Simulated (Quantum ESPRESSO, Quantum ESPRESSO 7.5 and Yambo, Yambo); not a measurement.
**Cu3N (Pm-3m): a GW run with a negative gap**

Aim: the G0W0 gap of Cu3N (Pm-3m).

Method: PBE and many-body steps on it, plane waves, in Quantum ESPRESSO 7.5 and Yambo 5.3.0.

The database entry behind the starting cell differs from later determinations by our own check (0.1 to 0.3 % short, probably kX units), so it need not match the best structure at ambient conditions.

In doubt: a PseudoDojo file used here is known to give poor structures and forces, which bears on pressures, cells, forces and phonons.

## (1) Set-up

Symmetry: Pm-3m, No. 221, cubic system. Conventional cell: a = 3.807 Å, b = 3.807 Å, c = 3.807 Å, α = 90.00°, β = 90.00°, γ = 90.00°. Nearest to Cu lie 2 N at 1.90 Å. Nearest to N lie 6 Cu at 1.90 Å. Farther neighbours and most contacts between anions are not listed.

The cell and positions come from the Crystallography Open Database and are kept as given unless a step says otherwise.

## (2) Ground state

This step: Quantum ESPRESSO 7.5; DFT, PBE, plane waves, norm-conserving pseudopotentials.

The ground-state density comes first.

File pw.in:

```
&control
  calculation = 'scf'
  prefix = 'x'
  outdir = 'o'
  pseudo_dir = 'pseudo'
/
&system
  ibrav = 0
  nat = 4
  ntyp = 2
  ecutwfc = 84.0
  nbnd = 37
  force_symmorphic = .true.
/
&electrons
  conv_thr = 1e-10
  electron_maxstep = 80
  mixing_beta = 0.5
/
ATOMIC_SPECIES
  Cu 63.546 Cu.upf
  N 14.007 N.upf
CELL_PARAMETERS angstrom
  3.8070000000 0.0000000000 0.0000000000
  0.0000000000 3.8070000000 0.0000000000
  0.0000000000 0.0000000000 3.8070000000
ATOMIC_POSITIONS crystal
  Cu 0.5000000000 0.0000000000 0.0000000000
  Cu 0.0000000000 0.5000000000 0.0000000000
  Cu 0.0000000000 0.0000000000 0.5000000000
  N 0.0000000000 0.0000000000 0.0000000000
K_POINTS automatic
  6 6 6 0 0 0
```

The run is started by

```console
$ OMP_NUM_THREADS=1 mpirun -n 4 pw.x -nk 4 -in pw.in > pw.out
```

The log of the run:

```text
Program PWSCF v.7.5 starts

     This program is part of the open-source Quantum ESPRESSO suite
     for quantum simulation of materials; please cite
         "P. Giannozzi et al., J. Phys.:Condens. Matter 21 395502 (2009);
         "P. Giannozzi et al., J. Phys.:Condens. Matter 29 465901 (2017);
         "P. Giannozzi et al., J. Chem. Phys. 152 154105 (2020);
     in publications or presentations arising from this work. More details at
     Message from routine setup:
[...]
The total energy is the sum of the following terms:
     one-electron contribution =    -836.13914202 Ry
     hartree contribution      =     443.85284221 Ry
     xc contribution           =    -146.05522378 Ry
     ewald contribution        =    -619.96559687 Ry

     convergence has been achieved in  13 iterations

     XML data file, charge density, pseudopotentials, collected wavefunctions

=------------------------------------------------------------------------------=
   JOB DONE.
=------------------------------------------------------------------------------=
[key lines of the parts left out:]
!    total energy              =   -1158.30712046 Ry
```

Wall time 20 s (4 MPI ranks of Arm Neoverse V1, shared host); peak memory 0.36 GiB; 81 s of CPU time.

This step gave:

```yaml
total_energy: -15759.5712 eV
gap: 0.1586 eV
k_of_the_valence_top: -0.5, -0.5, -0.5
k_of_the_conduction_bottom: 0, -0.5, -0.5
least_direct_gap: 0.6828 eV
```

The gap is indirect, with the least direct gap 0.52 eV higher.

## (3) Bands along the symmetry lines

The cheap functional maps the bands first; the places of the edges decide which points the dearer methods must see.

File pw.in:

```
&control
  calculation = 'bands'
  prefix = 'x'
  outdir = 'o'
  pseudo_dir = 'pseudo'
/
&system
  ibrav = 0
  nat = 4
  ntyp = 2
  ecutwfc = 84.0
  nbnd = 37
  force_symmorphic = .true.
/
&electrons
  conv_thr = 1e-9
  electron_maxstep = 80
  diago_full_acc = .true.
  diago_thr_init = 5e-6
/
ATOMIC_SPECIES
  Cu 63.546 Cu.upf
  N 14.007 N.upf
CELL_PARAMETERS angstrom
  3.8070000000 0.0000000000 0.0000000000
  0.0000000000 3.8070000000 0.0000000000
  0.0000000000 0.0000000000 3.8070000000
ATOMIC_POSITIONS crystal
  Cu 0.5000000000 0.0000000000 0.0000000000
  Cu 0.0000000000 0.5000000000 0.0000000000
  Cu 0.0000000000 0.0000000000 0.5000000000
  N 0.0000000000 0.0000000000 0.0000000000
K_POINTS crystal
  50
  0.00000000 0.00000000 0.00000000 1
  0.00000000 0.06250000 0.00000000 1
  0.00000000 0.12500000 0.00000000 1
  0.00000000 0.18750000 0.00000000 1
  0.00000000 0.25000000 0.00000000 1
  0.00000000 0.31250000 0.00000000 1
  0.00000000 0.37500000 0.00000000 1
  0.00000000 0.43750000 0.00000000 1
  0.00000000 0.50000000 0.00000000 1
  0.06250000 0.50000000 0.00000000 1
  0.12500000 0.50000000 0.00000000 1
  0.18750000 0.50000000 0.00000000 1
  0.25000000 0.50000000 0.00000000 1
  0.31250000 0.50000000 0.00000000 1
  0.37500000 0.50000000 0.00000000 1
  0.43750000 0.50000000 0.00000000 1
  0.50000000 0.50000000 0.00000000 1
  0.43750000 0.43750000 0.00000000 1
  0.37500000 0.37500000 0.00000000 1
  0.31250000 0.31250000 0.00000000 1
  0.25000000 0.25000000 0.00000000 1
  0.18750000 0.18750000 0.00000000 1
  0.12500000 0.12500000 0.00000000 1
  0.06250000 0.06250000 0.00000000 1
  0.00000000 0.00000000 0.00000000 1
  0.06250000 0.06250000 0.06250000 1
  0.12500000 0.12500000 0.12500000 1
  0.18750000 0.18750000 0.18750000 1
  0.25000000 0.25000000 0.25000000 1
  0.31250000 0.31250000 0.31250000 1
  0.37500000 0.37500000 0.37500000 1
  0.43750000 0.43750000 0.43750000 1
  0.50000000 0.50000000 0.50000000 1
  0.43750000 0.50000000 0.43750000 1
  0.37500000 0.50000000 0.37500000 1
  0.31250000 0.50000000 0.31250000 1
  0.25000000 0.50000000 0.25000000 1
  0.18750000 0.50000000 0.18750000 1
  0.12500000 0.50000000 0.12500000 1
  0.06250000 0.50000000 0.06250000 1
  0.00000000 0.50000000 0.00000000 1
  0.50000000 0.50000000 0.50000000 1
  0.50000000 0.50000000 0.43750000 1
  0.50000000 0.50000000 0.37500000 1
  0.50000000 0.50000000 0.31250000 1
  0.50000000 0.50000000 0.25000000 1
  0.50000000 0.50000000 0.18750000 1
  0.50000000 0.50000000 0.12500000 1
  0.50000000 0.50000000 0.06250000 1
  0.50000000 0.50000000 0.00000000 1
```

The log of the run:

```text
[banner, memory and clock lines left out]
Program PWSCF v.7.5 starts

     Atomic positions and unit cell read from directory:
     o/x.save/

     Message from routine setup:
     using ibrav=0 with symmetry is DISCOURAGED, use correct ibrav instead

     G-vector sticks info

     bravais-lattice index     =            0
     lattice parameter (alat)  =       7.1942  a.u.
     unit-cell volume          =     372.3447 (a.u.)^3
     number of atoms/cell      =            4
     number of atomic types    =            2
     number of electrons       =        62.00
[...]
k = 0.5000 0.5000 0.0625 (  4804 PWs)   bands (ev):

  -100.8970-100.8970-100.8970 -58.5488 -58.5268 -58.5089 -58.2273 -58.2140
[...]
15.3273  16.3383  16.3383  19.8095  19.8095

          k = 0.5000 0.5000 0.0000 (  4812 PWs)   bands (ev):

  -100.8970-100.8970-100.8970 -58.5475 -58.5282 -58.5089 -58.2274 -58.2108
[...]
8.5110   8.5110   8.6803   8.6803   8.7296   8.8138   8.8537   8.8537
     9.2571   9.2992   9.3017   9.6329  10.6498  10.6498  10.9993  11.8576
    15.1861  16.4776  16.4776  19.8555  19.8555

     XML data file, pseudopotentials, collected wavefunctions
```

Run time: 9.2 s. Hardware: 4 MPI ranks; peak memory 0.28 GiB; 36 s of CPU time.

Numbers from this step:

```yaml
gap: 0.1586 eV
k_of_the_valence_top: 0.5, 0.5, 0.5
k_of_the_conduction_bottom: 0.5, 0.5, 0
least_direct_gap: 0.6786 eV
```

The gap is 0.159 eV, as in the run before at this level.

## (4) G0W0

This step: Yambo 5.3.0; G0W0 on PBE, plane waves, norm-conserving pseudopotentials.

Now the one-shot GW correction: screening in the RPA, then the self-energy of the levels asked for.

File gw1.in:

```
HF_and_locXC
gw0
dyson
ppa
em1d
rim_cut
RandQpts= 1000000
RandGvec= 1 RL
EXXRLvcs= 84 Ry
VXCRLvcs= 336 Ry
Chimod= "HARTREE"
% BndsRnXp
 1 | 112 |
%
NGsBlkXp= 9 Ry
% LongDrXp
 1 | 1 | 1 |
%
% GbndRnge
 1 | 112 |
%
DysSolver= "n"
ExtendOut
PPAPntXp= 27.21138 eV
% QPkrange
 1 | 10 | 22 | 37 |
%
```

The run is started by

```console
$ OMP_NUM_THREADS=1 mpirun -n 4 yambo -F gw1.in -J gw1 -C gw1 > gw1.log
```

The log of the run:

```text
 Yambo, version 5.3.0

 [02] CORE Variables Setup
 =========================

  [... cell, symmetries and grids as in the set-up ...]

  [02.05] Energies & Occupations
  ==============================

  [X] === General ===
  [X] Electronic Temperature                        :  0.000000  0.000000 [eV K]
  [X] Bosonic    Temperature                        :  0.000000  0.000000 [eV K]
  [X] Finite Temperature mode                       : no
  [X] El. density                                   :  0.11237E+25 [cm-3]
  [X] Fermi Level                                   :  11.69899 [eV]

  [X] === Gaps and Widths ===
  [X] Conduction Band Min                           :  0.158568 [eV]
  [X] Valence Band Max                              :  0.000000 [eV]
  [X] Filled Bands                                  :  31
  [X] Empty Bands                                   :   32  112
  [X] Direct Gap                                    :  0.682450 [eV]
  [X] Direct Gap localized at k                     :   9
  [X] Indirect Gap                                  :  0.158568 [eV]
  [X] Indirect Gap between kpts                     :  10   6
  [X] Last valence band width                       :  1.706758 [eV]
  [X] 1st conduction band width                     :  2.337703 [eV]

 [03] Transferred momenta grid and indexing
 ==========================================

 IBZ Q-points                                      :  10
 BZ  Q-points                                      :   64

 K/Q-points units:
 rlu = crystal or reduced units; cc = cartesian coordinates; iku = interal k-units

 Q [ 1]         [rlu]:  0.000000  0.000000  0.000000
 Q [ 2]         [rlu]:  0.000000  0.000000  0.250000
 Q [ 3]         [rlu]:  0.000000  0.000000 -0.500000
[...]
Q [ 8]         [rlu]:  0.250000  0.250000 -0.500000
 Q [ 9]         [rlu]:  0.250000 -0.500000 -0.500000
 Q [10]         [rlu]: -0.500000 -0.500000 -0.500000

 [04] Coloumb potential Random Integration (RIM)
 ===============================================

  [04.01] RIM initialization
  ==========================

  * Diagonal components only detected *

  8 x (sBL volume)        :  0.083273 [a.u.]
  sBZ random points       :  1000000
  Points outside the sBZ  :   7992674
  RL volume               :  0.666184 [a.u.]
  Integrated volume       :  0.666795 [a.u.]

  [04.02] RIM integrals
  =====================

  Gamma point sphere radius             :  0.079211 [a.u.]
  Points outside the sphere             :   799758
  [Int_sBZ(q=0) 1/q^2]*(Vol_sBZ)^(-1/3) =:  7.677921
                                 should be <:  7.795600

  Summary of Coulomb integrals for non-metallic bands |Q|[au] RIM/Bare

  Q [1] 0.100000E-4 0.984904 * Q [2] 0.218342 1.050352
  Q [4] 0.308783 1.048056 * Q [7] 0.378180 1.034451
  Q [3] 0.436685 1.019613 * Q [5] 0.488229 1.017752
  Q [8] 0.534828 1.015471 * Q [6] 0.617566 1.012155
[...]
[xc] LIBXC used to calculate xc functional
  PP Number of Atomic Species                      :  2
  NLCC RL compoments                               :   38641
  PP Number of Atomic Species                      :  2
  NLCC RL compoments                               :   38641

 [xc] E_xc :  -55.53037 [Ha]
      E_xc :  -111.0607 [Ry]

  Local XC kind (lXC) : Perdew, Burke & Ernzerhof(X)+Perdew, Burke & Ernzerhof(C)
  Non-Local XC kind (nlXC) : Hartree-Fock

  Corrections @ K [1] :  [eV]
 <22|nlXC|22> = -35.63761  0.17635E-17 <22|lXC|22> = -27.35032  0.18882E-15
 <23|nlXC|23> = -38.48801  0.19822E-17 <23|lXC|23> = -31.80758 -0.56645E-15
 <24|nlXC|24> = -38.48801 -0.11287E-17 <24|lXC|24> = -31.80758 -0.94408E-16
[...]
Corrections @ K [2] :  [eV]
[...]
Corrections @ K [3] :  [eV]
[...]
Corrections @ K [4] :  [eV]
[...]
Corrections @ K [5] :  [eV]
[...]
[... 4 further k-points ...]
  Corrections @ K [10] :  [eV]
[...]
<36|nlXC|36> = -11.04053 -0.42196E-18 <36|lXC|36> = -18.29588  0.000000
 <37|nlXC|37> = -11.04052 -0.17164E-17 <37|lXC|37> = -18.29587  0.23602E-16

  [07.01] Hartree-Fock occupations report
  =======================================

  [Hartree-Fock] === General ===
  [Hartree-Fock] Electronic Temperature             :  0.000000  0.000000 [eV K]
  [Hartree-Fock] Bosonic    Temperature             :  0.000000  0.000000 [eV K]
  [Hartree-Fock] Finite Temperature mode            : no
  [Hartree-Fock] El. density                        :  0.11237E+25 [cm-3]
  [Hartree-Fock] Fermi Level                        :  11.69899 [eV]

  [Hartree-Fock] === Gaps and Widths ===
  [Hartree-Fock] Conduction Band Min                :  1.861228 [eV]
  [Hartree-Fock] Valence Band Max                   : -5.039032 [eV]
  [Hartree-Fock] Filled Bands                       :  31
  [Hartree-Fock] Empty Bands                        :   32  112
  [Hartree-Fock] Direct Gap                         :  8.490758 [eV]
  [Hartree-Fock] Direct Gap localized at k          :   9
  [Hartree-Fock] Indirect Gap                       :  6.900260 [eV]
  [Hartree-Fock] Indirect Gap between kpts          :  10   6
  [Hartree-Fock] Last valence band width            :  5.065376 [eV]
  [Hartree-Fock] 1st conduction band width          :  3.930547 [eV]

 [08] Dyson equation: Newton solver
 ==================================

  [08.01] G0W0 (W PPA)
  ====================

  [  GW  ] Bands range     :    1  112
  [GW/PPA] G damping       :  0.100000 [eV]

  QP @ state[ 1 ] K range:   1  10
  QP @ state[ 1 ] b range:   22   37

   Sc/G bands                                       :    1  112
   Sc/G damping                                     :  0.100000 ev
   Sc bands terminator                              : no
   Sx RL components                                 :   5041

   QP @ state[ 1 ] K range                          :   1  10
   QP @ state[ 1 ] b range                          :   22   37
   GF energies kind                                 : Perdew, Burke & Ernzerhof(X)+Perdew, Burke & Ernzerhof(C)
   GF WF`s kind                                     : Perdew, Burke & Ernzerhof(X)+Perdew, Burke & Ernzerhof(C)
   Xs energies kind                                 : Perdew, Burke & Ernzerhof(X)+Perdew, Burke & Ernzerhof(C)
   Xs WF`s kind                                     : Perdew, Burke & Ernzerhof(X)+Perdew, Burke & Ernzerhof(C)

 [11] Game Over & Game summary
```

The G0W0 gap on the mesh is -0.126 eV.

## (5) The gaps

```
 run  starting gap (eV)  gap (eV)
G0W0              0.159    -0.126
```

## (6) What came out

```json
{"outcome": "negative gap, no value to quote", "settings": "4×4×4 mesh, 112 bands, screening to 122.5 eV"}
```

**Reading.** The lowest empty level came out 0.13 eV under the highest filled one. A one-shot correction keeps the start's filling, so a negative gap says that the order of the edge states has changed or that the run is at fault; it is no gap of the crystal. No run here shows the cause. The 4×4×4 mesh is coarse for this cell, which bears on the long-range parts of exchange and screening. A d shell, filled or nearly so, lies near the gap. One-shot GW converges very slowly in bands there, not always from below, and on a semilocal start the gap tends to come out low; starts rich in exact exchange can overshoot instead.

[Paths, hosts, dates, memory and timing lines, banners, echoed tables and standing remarks are left out of the program output.]

[Logs are printed without paths, hosts, clocks, repeated set-up lines and the standing remarks that a program may print on its own settings, such as how far it seeks lower states.]

[Runs of the session that timed out or met a known fault of the program may be left out.]

[Hosts, paths, dates, database ids (printed as entryN), source tags and the programs' standing remarks are cut or masked in the printed files.]
